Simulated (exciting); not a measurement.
The O K edge of atom 5 in Mg3ZnO4, space group P4/mmm, with 6 Mg at 2.14 Å (octahedral, site symmetry 4/mmm), was computed at 2 levels: exchange and screened direct term (singlet BSE) and independent particles. Common settings: exciting, all-electron LAPW+lo, LDA, 4×4×2 shifted k points, 28 conduction bands, |G+q| up to 3 bohr⁻¹, full RPA screening with nempty = 55, Lorentzian half width 0.45 eV.

Energy from the Kohn–Sham onset, core level to the lowest empty state found on the meshes used; all runs on one relative scale:

```
E (eV)  run 1  run 2
  -2.5   0.01   0.01
  -2.0   0.01   0.02
  -1.5   0.01   0.02
  -1.0   0.01   0.03
  -0.5   0.01   0.04
   0.0   0.01   0.06
   0.5   0.02   0.09
   1.0   0.02   0.13
   1.5   0.03   0.20
   2.0   0.03   0.33
   2.5   0.04   0.52
   3.0   0.06   0.66
   3.5   0.09   0.65
   4.0   0.12   0.58
   4.5   0.16   0.59
   5.0   0.20   0.60
   5.5   0.21   0.62
   6.0   0.22   0.60
   6.5   0.25   0.41
   7.0   0.31   0.26
   7.5   0.48   0.17
   8.0   0.79   0.14
   8.5   0.86   0.11
   9.0   0.67   0.08
   9.5   0.45   0.07
  10.0   0.25   0.06
  10.5   0.16   0.08
  11.0   0.12   0.12
  11.5   0.13   0.18
  12.0   0.16   0.19
  12.5   0.23   0.15
  13.0   0.26   0.12
  13.5   0.25   0.11
  14.0   0.23   0.08
  14.5   0.24   0.08
  15.0   0.19   0.10
  15.5   0.17   0.09
  16.0   0.19   0.07
  16.5   0.17   0.07
  17.0   0.13   0.08
  17.5   0.14   0.06
  18.0   0.14   0.06
```

Which run is which, and why?

Run 1: independent particles; highest local maximum in the window at 8.4 eV. Run 2: exchange and screened direct term (singlet BSE); highest local maximum in the window at 3.2 eV. The attractive direct term pulls weight down: the curves pass 0.10 at 3.7 and 0.7 eV in the order of the runs. Fine structure above the first lines is partly noise of the 32-point mesh.

Measured cost of the runs behind these results (exciting, LDA, LAPW, Mg3ZnO4, 8 atoms), on shared hosts:

| run | k-mesh | empty bands | hardware | wall time |
| --- | --- | --- | --- | --- |
| SCF | 5×5×2 | – | 4 MPI ranks of Arm Neoverse V1 | 74 s |
| core-level BSE, from stored matrix elements | 4×4×2 | 28 | 4 MPI ranks of Arm Neoverse V1 | 5.5 min |
| independent-particle core spectrum, from stored matrix elements | 4×4×2 | 28 | 4 threads of Arm Neoverse V1 | 1.5 s |

Each time is that of one step. Some steps read the files of earlier runs, which need not all be listed here.

[Banner, clock and machine lines of the logs are left out without a mark of their own.]

[Logs are printed without paths, hosts, clocks, repeated set-up lines and the standing remarks that a program may print on its own settings, such as how far it seeks lower states.]

[Hosts, paths, dates, database ids (printed as entryN), source tags and the programs' standing remarks are cut or masked in the printed files.]
